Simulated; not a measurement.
# RbBr: converging an optical spectrum

Numerical settings are varied one series at a time, to find where the response of RbBr stops changing and what that costs.

Method: DFT, PBE, plane-wave PAW, default files, scalar-relativistic, independent-particle optical response without local fields.

The database entry behind the starting cell differs from later determinations by our own check (about 0.5 % short), so it need not match the best structure at ambient conditions.

## 1. The starting structure

The structure is cubic, space group Fm-3m (No. 225). The conventional cell has a = 6.854 Å, b = 6.854 Å, c = 6.854 Å, α = 90.00°, β = 90.00°, γ = 90.00°. Nearest to Rb lie 6 Br at 3.43 Å. Nearest to Br lie 6 Rb at 3.43 Å. Farther neighbours and most contacts between anions are not listed.

## 2. Ground state and bands

The self-consistent density comes first; it also tells whether there is a gap, which decides the occupations and the need for a Drude term.

Input file input.yaml:

```yaml
crystal:
  lattice:
    - [0.0, 3.427, 3.427]
    - [3.427, 0.0, 3.427]
    - [3.427, 3.427, 0.0]
  atoms:
    - { symbol: Rb, position: [0.0, 0.0, 0.0] }
    - { symbol: Br, position: [0.5, 0.5, 0.5] }
kpoints:
  mp_grid: { grid: [6, 6, 6] }
  band_path:
    path:
      - [[0.0, 0.0, 0.0], [0.5, 0.0, 0.5], [0.5, 0.25, 0.75], [0.375, 0.375, 0.75], [0.0, 0.0, 0.0], [0.5, 0.5, 0.5], [0.625, 0.25, 0.625], [0.5, 0.25, 0.75], [0.5, 0.5, 0.5], [0.375, 0.375, 0.75]]
      - [[0.625, 0.25, 0.625], [0.5, 0.0, 0.5]]
    npoints: 5
scf:
  occupations: { method: fermi_dirac, width: 0.05 }
  n_extra_bands: 6
hamiltonian:
  xc: pbe
  pseudopotentials: { kind: paw }
output:
  forces: true
  stress: true
  populations: true
  write_bands: true
```

Command:

```console
dft run input.yaml --threads 4 --pin off --max-ram 8192MiB --backend cpu --events-out ev --progress --plain --runs-dir out
```

What it wrote:

```text
[...]
Crystal: 2 atoms, lattice volume = 80.496 Å³
Basis set: ecut = 420 eV, 1591 PW (Γ), exchange–correlation on 72×72×72 points (8 copies of the dense FFT grid, shifted against one another)
Bands: 14, of which v1, the nominal top of the filled ones, is band 8 counted from 1 (7 counted from 0)
[...]
Space group: Fm-3m (ITA 225), of the structure as read, at distance tolerance 4.3e-5 Å
k-points: 16 of 216
[...]
preconditioner: auto → none  [insulator: Δε(μ)=4.357 eV  Ē_g=14.020 eV  σ=0.050 eV  W_gap=1.00  n_scr=14 (ndim 8)  ℏωp=15.5 eV  f_vac=0.082  D(μ)=0.00/eV (n_scr^D=0)  ε∞_Penn≈2.2]
[...]
SCF 1 converged in 6 iterations: F = -6054.053341 eV  dr2 = 4.64e-12
[...]
SCF converged after 6 iterations
Free energy (F): -6054.053341 eV
[...]
Fermi energy:    3.468217 eV
[...]
```

Wall time 0.86 s (4 threads of Arm Neoverse V1, shared host); peak memory 0.32 GiB.

There is a gap, 4.36 eV on the path, so no carriers' term is needed. The cell is left with a pressure of 1.0 GPa, as it stands unrelaxed at this level.

## 3. Spectrum

With the density converged, the vertical transitions are summed over the zone.

input.yaml, the sections that differ from step 2:

```yaml
kpoints:
  mp_grid: { grid: [6, 6, 6] }
scf:
  occupations: { method: fixed }
output:
  optics:
    e_range: [0, 15]
    de: 0.05
    sigma: 0.15
    nscf_kmesh: { grid: [8, 8, 8] }
    bands: { spectra_wanted_up_to: 15 }
# crystal, hamiltonian: as in step 2
```

What it wrote:

```text
[...]
Crystal: 2 atoms, lattice volume = 80.496 Å³
Basis set: ecut = 420 eV, 1591 PW (Γ)
Bands: 12, of which v1, the nominal top of the filled ones, is band 8 counted from 1 (7 counted from 0)
[...]
k-points: 16 of 216
[...]
SCF 1 converged in 7 iterations: F = -6054.053396 eV  dr2 = 6.23e-13
[...]
SCF converged after 7 iterations
Free energy (F): -6054.053396 eV
[...]
Fermi energy:    1.219748 eV
[...]
(head of the table of spectra)
# eps_inf(xx yy zz) = 2.819087 2.819087 2.819087
# eps_inf_bands = all
# eps_inf_summed_bands(xx yy zz) = 2.804221 2.804221 2.804221
# eps_inf_completed(xx yy zz) = 2.819087 2.819087 2.819087
# k_sum = mesh_cells
# eps2_relative_error = 0.0007
# eps_inf_relative_error = 0.0045
# f_sum_n_eff(xx yy zz) = 14.447084 14.447084 14.447084 of n_electrons = 16.000000
# f_sum_n_eff_momentum_only(xx yy zz) = 14.807066 14.807066 14.807066
# n_bands = 32
# n_bands_set_by = photon_energy
# valid_up_to_ev = 22.706970
# evaluated_top_ev = 51.050000
# all_electron_strengths = true
# band_completion = completed
# lanczos_steps = 5
# wanted_up_to_ev = 15.000000
# change_inside_cells = 0.0001 (estimated)
```

Elapsed: 5.5 s, on 4 threads; peak memory 0.57 GiB.

The Im ε, any direction has structure finer than the step of the table below, so its rows give means over 0.5 eV, whole bins alone (the curve runs from 0 to 15 eV). Peaks (eV: height): 7.20: 4.81, 9.20: 4.74, 14.45: 2.58.

Im ε, any direction against photon energy; means over each step:

```tsv
photon energy (eV)	Im ε, any direction
3.5	0
4.0	0.00253
4.5	0.259
5.0	0.614
5.5	0.866
6.0	1.79
6.5	2.78
7.0	4.09
7.5	3.04
8.0	1.74
8.5	2.26
9.0	4.23
9.5	3.90
10.0	2.58
10.5	1.38
11.0	0.803
11.5	0.890
12.0	0.885
12.5	0.957
13.0	0.603
13.5	0.435
14.0	1.38
14.5	2.42
```

## 4. K-mesh of the sum at mesh points

A plain sum over mesh points converges slowly, because sharp features of the joint density of states are sampled at few places.

Changes to input.yaml since step 3:

```diff
@@ -20,3 +20,4 @@
     sigma: 0.15
-    nscf_kmesh: { grid: [8, 8, 8] }
+    nscf_kmesh: { grid: [4, 4, 4] }
+    kdotp_interpolation: "off"
     bands: { spectra_wanted_up_to: 15 }
```

The other runs of the series differ from it in this setting alone.

```tsv
k-mesh of the sum at mesh points	electronic dielectric constant ε∞, mean over x, y and z (by symmetry where fewer were run)	against the last (%)	curve against the last (%)	time	memory (GiB)
4×4×4	2.826	+0.24	38.3	1.6 s	0.31
5×5×5	2.82	+0.04	30.5	1.7 s	0.31
6×6×6	2.819	+0.01	27.4	2 s	0.32
8×8×8	2.819	-0.00	14.7	2.5 s	0.35
11×11×11	2.819	-0.00	6.6	3.9 s	0.41
15×15×15	2.819	+0.00	0.0	6.7 s	0.55
```

The curve's departure is the area between Im ε of a run and of the last, over the area under the last, as far as both reach. Times are for 4 threads of Arm Neoverse V1, shared host.

The Im ε has structure finer than the step of the table below, so its rows give means over 0.5 eV, whole bins alone (the curve runs from 0 to 15 eV). Peaks (eV: height): 4×4×4 5.80: 6.46, 6.70: 4.17, 7.10: 4.07, 7.65: 4.76, 8.15: 2.51, 9.30: 5.38, 9.95: 4.48; 8×8×8 4.85: 1.08, 6.30: 3.41, 7.25: 4.81, 8.70: 3.88, 9.20: 5.85, 14.45: 2.70; 15×15×15 7.15: 4.84, 9.20: 4.82, 14.45: 2.58.

The runs together. The Im ε by photon energy; means over each step:

```tsv
photon energy (eV)	4×4×4	8×8×8	15×15×15
3.5	0	0	0
4.0	0.0814	0.0102	0.00252
4.5	0.483	0.199	0.258
5.0	1.0e-4	0.588	0.624
5.5	0.995	1.10	0.867
6.0	2.71	1.46	1.79
6.5	2.04	3.03	2.77
7.0	3.55	3.88	4.09
7.5	3.75	3.18	3.03
8.0	2.11	1.64	1.75
8.5	1.96	2.62	2.26
9.0	3.97	3.93	4.23
9.5	3.62	3.91	3.89
10.0	3.08	2.54	2.58
10.5	1.37	1.48	1.38
11.0	0.413	0.752	0.789
11.5	1.58	0.920	0.890
12.0	0.519	0.885	0.885
12.5	0.458	0.917	0.961
13.0	0.817	0.579	0.603
13.5	0.796	0.487	0.435
14.0	1.60	1.34	1.39
14.5	2.01	2.47	2.42
```

Even the cheapest run, 4×4×4, lies within 1 % of the last. The curve still moves by 7 % between the last two runs.

## 5. K-mesh with k·p interpolation

Interpolation inside the mesh's cells should converge on much coarser meshes.

Changes to input.yaml since step 4:

```diff
@@ -21,3 +21,2 @@
     nscf_kmesh: { grid: [4, 4, 4] }
-    kdotp_interpolation: "off"
     bands: { spectra_wanted_up_to: 15 }
```

The other runs of the series differ from it in this setting alone.

```tsv
k-mesh with k·p interpolation	electronic dielectric constant ε∞, mean over x, y and z (by symmetry where fewer were run)	against the last (%)	main peak (eV)	curve against the last (%)	time	memory (GiB)
4×4×4	2.819	-0.01	7.18	0.2	2.2 s	0.47
6×6×6	2.819	-0.00	7.18	0.0	3.4 s	0.52
8×8×8	2.819	+0.01	7.18	0.1	5.5 s	0.57
12×12×12	2.819	+0.00	7.18	0.0	8.5 s	0.72
```

Times are for 4 threads of Arm Neoverse V1, shared host.

The Im ε has structure finer than the step of the table below, so its rows give means over 0.5 eV, whole bins alone (the curve runs from 0 to 15 eV). Peaks (eV: height): 4×4×4 7.20: 4.80, 9.20: 4.73, 14.45: 2.58; 8×8×8 7.20: 4.81, 9.20: 4.74, 14.45: 2.58; 12×12×12 7.20: 4.80, 9.20: 4.75, 14.45: 2.58.

The runs together. The Im ε by photon energy; means over each step:

```tsv
photon energy (eV)	4×4×4	8×8×8	12×12×12
3.5	0	0	0
4.0	0.00247	0.00253	0.00250
4.5	0.259	0.259	0.259
5.0	0.614	0.614	0.613
5.5	0.867	0.866	0.865
6.0	1.79	1.79	1.79
6.5	2.78	2.78	2.78
7.0	4.09	4.09	4.09
7.5	3.04	3.04	3.04
8.0	1.74	1.74	1.74
8.5	2.26	2.26	2.26
9.0	4.23	4.23	4.23
9.5	3.90	3.90	3.90
10.0	2.57	2.58	2.58
10.5	1.38	1.38	1.37
11.0	0.803	0.803	0.803
11.5	0.889	0.890	0.890
12.0	0.886	0.885	0.885
12.5	0.957	0.957	0.957
13.0	0.604	0.603	0.604
13.5	0.435	0.435	0.435
14.0	1.38	1.38	1.38
14.5	2.41	2.42	2.42
```

Even the cheapest run, 4×4×4, lies within 1 % of the last. The whole curve is within 5 % from 4×4×4 on.

## 6. Number of bands

Each empty band adds transitions at higher energy and a little to the static response.

Changes to input.yaml since step 5:

```diff
@@ -20,3 +20,3 @@
     sigma: 0.15
-    nscf_kmesh: { grid: [4, 4, 4] }
-    bands: { spectra_wanted_up_to: 15 }
+    nscf_kmesh: { grid: [8, 8, 8] }
+    bands: { spectra_wanted_up_to: 6 }
```

The other runs of the series differ from it in this setting alone.

```tsv
number of bands	ε∞ from the summed bands alone	against the last (%)	time	memory (GiB)
17 bands	2.612	-7.31	3.9 s	0.45
23 bands	2.771	-1.66	4.8 s	0.51
32 bands	2.804	-0.48	5.5 s	0.57
55 bands	2.816	-0.06	7.3 s	0.63
81 bands	2.818	+0.00	11 s	0.7
```

Times are for 4 threads of Arm Neoverse V1, shared host.

The runs together. Table of Im ε, 17 bands = 32 bands = 81 bands by photon energy; read off at these points:

```tsv
photon energy (eV)	Im ε, 17 bands = 32 bands = 81 bands
4.0	3.4e-5
4.2	0.00932
4.4	0.148
4.6	0.373
4.8	0.513
5.0	0.617
5.2	0.708
5.4	0.796
5.6	0.901
5.8	1.26
6.0	1.83
6.2	2.26
6.4	2.61
6.6	2.95
6.8	3.35
7.0	4.08
7.2	4.81
```

From 32 bands on, the result stays within 1 % of the last run, at 51 % of its time. With the program's estimate for the higher bands added, the runs give 2.819 to 2.820, so the estimate removes most of this error.

## 7. Basis size

The basis has to describe filled and empty states alike.

Changes to input.yaml since step 6:

```diff
@@ -15,2 +15,4 @@
   pseudopotentials: { kind: paw }
+basis:
+  ecutwfc: 230.0
 output:
@@ -21,2 +23,2 @@
     nscf_kmesh: { grid: [8, 8, 8] }
-    bands: { spectra_wanted_up_to: 6 }
+    bands: { spectra_wanted_up_to: 15 }
```

The other runs of the series differ from it in this setting alone.

```tsv
basis size	electronic dielectric constant ε∞, mean over x, y and z (by symmetry where fewer were run)	against the last (%)	main peak (eV)	curve against the last (%)	time	memory (GiB)
230 eV	2.809	-0.37	7.21	3.0	3.5 s	0.5
290 eV	2.817	-0.06	7.18	0.4	4 s	0.51
360 eV	2.819	-0.00	7.18	0.0	4.8 s	0.54
420 eV	2.819	+0.00	7.18	0.0	5.5 s	0.57
520 eV	2.819	+0.00	7.18	0.0	6.6 s	0.61
670 eV	2.819	+0.00	7.18	0.0	9.1 s	0.68
```

Times are for 4 threads of Arm Neoverse V1, shared host.

Even the cheapest run, 230 eV, lies within 1 % of the last. The whole curve is within 5 % from 230 eV on.

## 8. K-mesh of the static perturbation run

This series holds local fields and the functional's kernel, unlike the sums above. Perturbation theory needs no empty bands, but the field response converges with the mesh more slowly than the energy.

input.yaml, the sections that differ from step 7:

```yaml
kpoints:
  mp_grid: { grid: [3, 3, 3] }
dielectric:
  field_mesh: kpoints
# crystal, scf, hamiltonian: as in step 7
# basis: removed
# output: removed
```

The other runs of the series differ from it in this setting alone.

```tsv
k-mesh of the static perturbation run	electronic dielectric constant ε∞, mean over x, y and z (by symmetry where fewer were run)	against the last (%)	time	memory (GiB)
3×3×3	2.526	-0.82	0.94 s	0.35
4×4×4	2.543	-0.17	1.4 s	0.36
6×6×6	2.547	-0.01	2.7 s	0.4
8×8×8	2.547	+0.00	4.8 s	0.47
```

Times are for 4 threads of Arm Neoverse V1, shared host.

Even the cheapest run, 3×3×3, lies within 1 % of the last.

## 9. Outcome

| Quantity | Value |
| --- | --- |
| k-mesh of the sum at mesh points | 4×4×4 (2.826, 1.6 s) |
| k-mesh with k·p interpolation | 4×4×4 (2.819, 2.2 s) |
| number of bands | 32 bands (2.804, 5.5 s) |
| basis size | 230 eV (2.809, 3.5 s) |
| k-mesh of the static perturbation run | 3×3×3 (2.526, 0.94 s) |

What this shows: Settings that hold the static response within 1 %: number of bands (summed bands alone): 32 bands; k-mesh of the static perturbation run: 3×3×3; basis size: 230 eV; k-mesh of the sum at mesh points: 4×4×4; k-mesh with k·p interpolation: 4×4×4. The static response is most sensitive to the number of bands (summed bands alone), where the cheapest run is off by 7.3 %. For the whole curve within 5 %: k-mesh with k·p interpolation: 4×4×4; basis size: 230 eV. Converging each setting alone doesn't prove that they hold together. Convergence concerns the numerics only. In the base spectrum excitons and phonon-assisted transitions are missing, and so are local fields; PBE gaps are as a rule too small, which pulls the onset down and ε∞ up. In the base run ε includes the program's bounded estimate of what the bands above those summed add.

[Logs are printed without paths, hosts, clocks, repeated set-up lines and the standing remarks that a program may print on its own settings, such as how far it seeks lower states.]

[Hosts, paths, dates, database ids (printed as entryN), source tags and the programs' standing remarks are cut or masked in the printed files.]
